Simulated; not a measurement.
**Second-order optical response of In2SeS (model structure)**

How strongly does In2SeS (model structure) double the frequency of light? The cell was made here by substitution or stacking, whether or not such a phase is known.

Main program and level: unnamed code; DFT, PBE, plane-wave PAW, default files, scalar-relativistic, independent-particle optical response without local fields.

**1. The structure**

The cell holds 4 atoms: 2 In, 1 Se and 1 S. Its edges and angles: a = 4.013 Å, b = 4.013 Å, c = 33.950 Å, α = 90.0°, β = 90.0°, γ = 120.0°. All Ga replaced by In in a single layer of Ga2SeS. Vacuum lies along c. The height across the vacuum is the one that the program set for its solve, not the one typed.

**2. Relaxation**

Spectra hang on bond lengths, so the cell is first brought to its minimum.

This step: DFT, PBE, plane-wave PAW, default files, scalar-relativistic, relaxation.

Contents of input.yaml:

```yaml
crystal:
  lattice:
    - [4.01329065, 0.0, 0.0]
    - [-2.00664532, 3.47561166, 0.0]
    - [0.0, 0.0, 20.71316188]
  atoms:
    - { symbol: In, position: [0.66666667, 0.33333333, 0.56885741] }
    - { symbol: In, position: [0.66666667, 0.33333333, 0.44030186] }
    - { symbol: Se, position: [0.0, 0.0, 0.37749481] }
    - { symbol: S, position: [0.0, 0.0, 0.62250519] }
  periodic: [true, true, false]
kpoints:
  mp_grid: { grid: [8, 8, 1] }
scf:
  occupations: { method: fermi_dirac, width: 0.05 }
hamiltonian:
  xc: pbe
  pseudopotentials: { kind: paw }
output:
  forces: true
  stress: true
relax:
  f_tol: 0.02
  max_steps: 50
  cell: {}
```

The run is started by

```console
> dft run input.yaml --threads 4 --pin off --max-ram 8192MiB --backend cpu --events-out ev --progress --plain --runs-dir out
```

Numbers of over 12 decimals in the logs are rounded to 6 here.

The log of the run:

```text
[...]
cell:  # Å, volume = 471.0158 Å³
    - [4.002518, -2.8790026235118066e-9, 0]
    - [-2.001259, 3.466282, 0]
    - [0, 0, 33.949879]
  atoms:
    - { symbol: In, position: [0.666667, 0.333333, 0.349476] }
    - { symbol: In, position: [0.666667, 0.333333, 0.266224] }
    - { symbol: Se, position: [4.625929262378314e-17, 3.8850253387165716e-17, 0.227370] }
    - { symbol: S, position: [4.6259292623783126e-17, 3.516591025884531e-17, 0.382738] }
[key lines of the parts left out:]
SCF converged after 7 iterations
Free energy (F): -17568.918049 eV
Fermi energy:    -5.320771 eV
P = ½ c Tr σ = 0.0064 N/m
```

It took 14 s on 4 threads of Intel Xeon 6975P-C (Granite Rapids), shared host; peak memory 0.82 GiB.

With the open boundary the program solves in a cell lengthened to 33.9 Å along the normal; volumes below are of that cell.

Step by step:

| step | energy less that of the first step (eV) | largest force component (eV/Å) | volume (Å³) |
| --- | --- | --- | --- |
| 1 | 0.0000 | 0.9100 | 473.55 |
| 2 | -0.0151 | 0.5830 | 471.89 |
| 3 | -0.0722 | 0.2023 | 471.89 |
| 4 | -0.0767 | 0.1080 | 471.17 |
| 5 | -0.0771 | 0.0722 | 471.11 |
| 6 | -0.0775 | 0.0051 | 471.02 |
| 7* | -0.0773 | 0.0051 | 471.02 |

Relaxation steps marked * repeat the geometry before them on a plane-wave basis chosen anew for their cell, so energy and pressure can jump there.

The run keeps the 6 symmetry operations that it works with, so distortions that break them were not tested.

| cell as run | before | after | change |
| --- | --- | --- | --- |
| a (Å) | 4.013 | 4.003 | -0.3 % |
| b (Å) | 4.013 | 4.003 | -0.3 % |

The atoms that moved most (Å, along periodic axes as changes of fractional coordinates times the final cell, across vacuum about the mean position):

| atom | dx | dy | dz | length |
| --- | --- | --- | --- | --- |
| Se3 | 0.000 | 0.000 | -0.100 | 0.100 |
| S4 | 0.000 | 0.000 | 0.100 | 0.100 |
| In1 | 0.000 | 0.000 | 0.082 | 0.082 |
| In2 | 0.000 | 0.000 | -0.082 | 0.082 |

The relaxation ends with a largest force component of 0.0051 eV/Å.

**3. Ground state and bands**

First the ground state: is it a metal or has it a gap?

This step: DFT, PBE, plane-wave PAW, default files, scalar-relativistic, ground state.

Contents of input.yaml:

```yaml
crystal:
  lattice:
    - [4.0025180062, -2.9e-09, 0.0]
    - [-2.0012590006, 3.4662822739, 0.0]
    - [0.0, 0.0, 33.9498793264]
  atoms:
    - { symbol: In, position: [0.6666666667, 0.3333333333, 0.3494758456] }
    - { symbol: In, position: [0.6666666667, 0.3333333333, 0.2662244151] }
    - { symbol: Se, position: [0.0, 0.0, 0.2273701266] }
    - { symbol: S, position: [0.0, 0.0, 0.3827378343] }
  periodic: [true, true, false]
kpoints:
  mp_grid: { grid: [8, 8, 1] }
  band_path:
    path:
      - [0.0, 0.0, 0.0]
      - [0.5, 0.0, 0.0]
      - [0.33333333, 0.33333333, 0.0]
      - [0.0, 0.0, 0.0]
    npoints: 20
scf:
  occupations: { method: fermi_dirac, width: 0.05 }
  n_extra_bands: 8
hamiltonian:
  xc: pbe
  pseudopotentials: { kind: paw }
output:
  forces: true
  stress: true
  populations: true
  write_bands: true
```

The log of the run:

```text
[...]
Crystal: 4 atoms, lattice volume = 471.016 Å³
Basis set: ecut = 420 eV, 9293 PW (Γ), exchange–correlation on 54×54×480 points (8 copies of the dense FFT grid, shifted against one another)
Bands: 32, of which v1, the nominal top of the filled ones, is band 24 counted from 1 (23 counted from 0)
[...]
k-points: 10 of 64 (time reversal used)
[...]
SCF 1 converged in 8 iterations: F = -17568.918049 eV  dr2 = 2.34e-8
[...]
SCF converged after 8 iterations
Free energy (F): -17568.918049 eV
[...]
Fermi energy:    -5.320813 eV
[...]
```

It took 7.2 s on 4 threads; peak memory 1.1 GiB; 27 s of CPU time.

Numbers from this step:

```
free energy                  : -17568.9180 eV
Fermi energy                 : -5.321 eV
gap by band count            : 1.514 eV
electrons                    : 48
symmetry operations          : 6
gap on the path              : 1.504 eV
least direct gap on the path : 1.590 eV
```

There is a gap, 1.50 eV on the path. The cell is left with forces up to 0.01 eV/Å after its relaxation.

**4. Spectrum**

The spectrum is a sum over vertical transitions between filled and empty bands at the fixed density, so many empty bands are needed.

This step: DFT, PBE, plane-wave PAW, default files, scalar-relativistic, independent-particle optical response without local fields.

input.yaml, the sections that differ from step 3:

```yaml
kpoints:
  mp_grid: { grid: [8, 8, 1] }
scf:
  occupations: { method: fixed }
output:
  optics:
    e_range: [0, 20]
    de: 0.05
    sigma: 0.1
    nscf_kmesh: { grid: [15, 15, 1] }
    bands: { spectra_wanted_up_to: 20 }
# crystal, hamiltonian: as in step 3
```

The log of the run:

```text
[...]
Crystal: 4 atoms, lattice volume = 471.016 Å³
Basis set: ecut = 420 eV, 9293 PW (Γ)
Bands: 29, of which v1, the nominal top of the filled ones, is band 24 counted from 1 (23 counted from 0)
Symmetry: 6 space group operations
[...]
k-points: 10 of 64 (time reversal used)
[...]
SCF iter   1: F=—  HF=-17568.920726 eV  |F-HF|=—  |Δ(HF+E_count)|=         —  Δρ=1.06e-3  dr2=3.69e-2  ethr=1.77e-3  ⟨swp⟩=6.7  Hψ=1281  notcnv=0  defer=30
[...]
SCF iter  13: F=-17568.918061 eV  HF=-17568.918061 eV  |F-HF|=7.64e-11  |Δ(HF+E_count)|=  4.37e-11  Δρ=9.30e-9  dr2=1.89e-12  ethr=1.00e-12  ⟨swp⟩=1.9  Hψ=750  notcnv=0
SCF 1 converged in 13 iterations: F = -17568.918061 eV  dr2 = 1.89e-12
[...]
NSCF: frozen V_eff on 27 k-points
[...]
output.optics: what the bands over the 154 summed would add to eps1, eps2 and the energy-loss function is held between a lower and an upper bound (5 Lanczos steps). eps1, eps2 and their loss function (loss_summed_bands) are given on every row as the summed bands alone make them. Along an axis, on a row where the two bounds hold the loss function to about 1 % of the greater of itself and 0.5 % of |1/eps|, its cell (loss_completed) is given, with the completed eps1 and eps2 that it is formed of (a cell that is left empty reads nan in the table and null in the record). The two bounds hold it so along every axis on all 401 rows up to 20.000 eV. [rest of the remark cut]
SCF converged after 13 iterations
Free energy (F): -17568.918061 eV
[...]
Internal energy: -17568.918061 eV  (E = F + TS)
E sigma→0 (E₀):  -17568.918061 eV
Fermi energy:    -6.142071 eV
[...]
--- Band table (eV; the first three rows and the last of 10) ---
  k-point 0: bands = [... 20 lower, -7.1484, -6.4345, -6.4345, -6.2188, -4.6285, -3.2429, -0.9756, -0.9756, ... 1 higher]
  k-point 1: bands = [... 20 lower, -7.2977, -7.2003, -6.6087, -6.1421, -4.0165, -2.6048, -1.6668 (-1.6668°), -0.8348, ... 1 higher]
  k-point 2: bands = [... 20 lower, -7.8758, -7.6253, -6.9798, -6.2051, -3.4760, -3.1015, -1.3175 (-1.3175°), -1.1740, ... 1 higher]
  k-point 9: bands = [... 20 lower, -8.7525, -7.9723, -7.4699, -7.0501, -3.4132, -3.0338, -1.9469, -0.9537, ... 1 higher]
  ° read free of the cell's end (the report's vacuum.weakly_bound_levels)
```

Run time: 84 s. Hardware: 4 threads; peak memory 2.3 GiB; 5.3 min of CPU time.

In the SCF lines HF is the Harris–Foulkes energy and dr2 the Hartree energy of the density residual, in eV; the loop may stop once dr2 is under the threshold and the program's other checks hold. Hψ counts applications of the Hamiltonian.

Read-outs, printed or worked out from the files:

| Item | Value |
| --- | --- |
| static polarisability along x | 4.665 Å |
| onset (0.5 % absorbance, or the direct gap if higher) | 1.784 eV |
| strongest absorbance peak | 4.235 eV |
| peak absorbance | 24.33 % |
| least direct gap on the mesh | 1.590 eV |
| bands summed | 154 |
| spectra valid up to | 27.69 eV |
| program's estimate of the k-sum error in Im epsilon | 0.1 % |
| electrons in the f-sum | 27.06 |

The absorbance of the free sheet, E ∥ x or y has structure finer than the step of the table below, so its rows give means over 1 eV, whole bins alone (the curve runs from 0 to 20 eV). Peaks (eV: height): 4.2: 24.3, 6.0: 19.2.

The absorbance of the free sheet, E ∥ x or y by photon energy; means over each step:

photon energy (eV), absorbance of the free sheet, E ∥ x or y (%) and a bar:
```
        1        0.0 
        2        0.8 #
        3        6.4 ##########
        4       19.0 ##############################
        5       16.3 ##########################
        6       15.7 #########################
        7       13.4 #####################
        8        8.8 ##############
        9        7.1 ###########
       10        6.5 ##########
       11        4.4 #######
       12        3.0 #####
       13        2.8 ####
       14        3.1 #####
       15        2.5 ####
       16        2.5 ####
       17        2.4 ####
       18        2.5 ####
       19        3.5 #####
```

**5. Second-order susceptibility**

Perturbation theory gives the static χ(2) as a third derivative of the energy, with local fields and without empty bands; it vanishes with a centre of inversion.

This step: DFT, PBE, plane-wave PAW, default files, scalar-relativistic, static second-order response by perturbation theory.

input.yaml, as its differences from that of step 4:

```diff
@@ -18,8 +18,3 @@
   pseudopotentials: { kind: paw }
-output:
-  optics:
-    e_range: [0, 20]
-    de: 0.05
-    sigma: 0.1
-    nscf_kmesh: { grid: [15, 15, 1] }
-    bands: { spectra_wanted_up_to: 20 }
+dielectric:
+  raman: true
```

The log of the run:

```text
[...]
Crystal: 4 atoms, lattice volume = 471.016 Å³
Basis set: ecut = 420 eV, 9293 PW (Γ), exchange–correlation on 54×54×480 points (8 copies of the dense FFT grid, shifted against one another)
Bands: 29, of which v1, the nominal top of the filled ones, is band 24 counted from 1 (23 counted from 0)
[...]
k-points: 21 of 64 (irreducible under 2 space group operations, time reversal used)
[...]
SCF 1 converged in 11 iterations: F = -17568.918049 eV  dr2 = 2.36e-11
[...]
DFPT response loops at Γ: preconditioner auto → none (the input reference at scf.mixing.eps_inf says where Resta's filter doesn't serve); β = 0.50; Broyden in place of MSR1
[...]
Bands: 25, of which v1, the nominal top of the filled ones, is band 24 counted from 1 (23 counted from 0)
k-points: 136 of 512 (irreducible under 2 space group operations, time reversal used)
[...]
SCF 1 converged in 7 iterations: F = -17568.897870 eV  dr2 = 6.50e-11
[...]
SCF converged after 11 iterations
Free energy (F): -17568.918049 eV
[...]
Fermi energy:    -6.142148 eV
[...]
ε∞ (high-frequency dielectric tensor):
[...]
α∞ (the layer's polarisability for a field applied outside it; Å, Gaussian; ε∞ is over the cell's 33.950 Å):
[...]
solved inside a basis spanned on kpoints, on 16×16×2 k-points: ε∞ is read to err by 1.1e-2, Z* by 1.9e-2 e (field_mesh: kpoints solves on kpoints); Z* is corrected for what the basis lacks
[...]
```

It took 14 min on 4 threads; peak memory 4.3 GiB; 47 min of CPU time.

Read-outs, printed or worked out from the files:

| Quantity | Value |
| --- | --- |
| largest chi(2) component at low energy | 74.36 nm pm/V |

Static second-order susceptibility; symmetry ties some of these components together, cell value times cell height. Chi2, by row:

| component | χ(2) (nm·pm/V) |
| --- | --- |
| xxy | -74.36 |
| yyy | 74.36 |

**6. Results**

```yaml
gap_on_the_path: 1.50 eV
least_direct_gap_on_the_path: 1.59 eV
static_polarisability_along_x: 4.66 Å
onset_0p5_absorbance_or_the_direct_gap_if_higher: 1.78 eV
strongest_absorbance_peak: 4.23 eV
peak_absorbance: 24.3 %
largest_chi_2_component_at_low_energy_second_order_susceptibility: 74.4 nm pm/V
```

**Reading.** The largest component at low energy is 74.4 nm pm/V. In the base spectrum excitons and phonon-assisted transitions are missing, and so are local fields; PBE gaps are as a rule too small, which pulls the onset down and the polarisability up. In the base run ε includes the program's bounded estimate of what the bands above those summed add. Spin-orbit coupling is left out although heavy atoms are present. In the base run the cell is 33.9 Å high, and the in-plane polarisability is (ε − 1) times that height over 4π; a run in another cell uses its own height.

[Logs are printed without paths, hosts, clocks, repeated set-up lines and the standing remarks that a program may print on its own settings, such as how far it seeks lower states.]

[Hosts, paths, dates, database ids (printed as entryN), source tags and the programs' standing remarks are cut or masked in the printed files.]
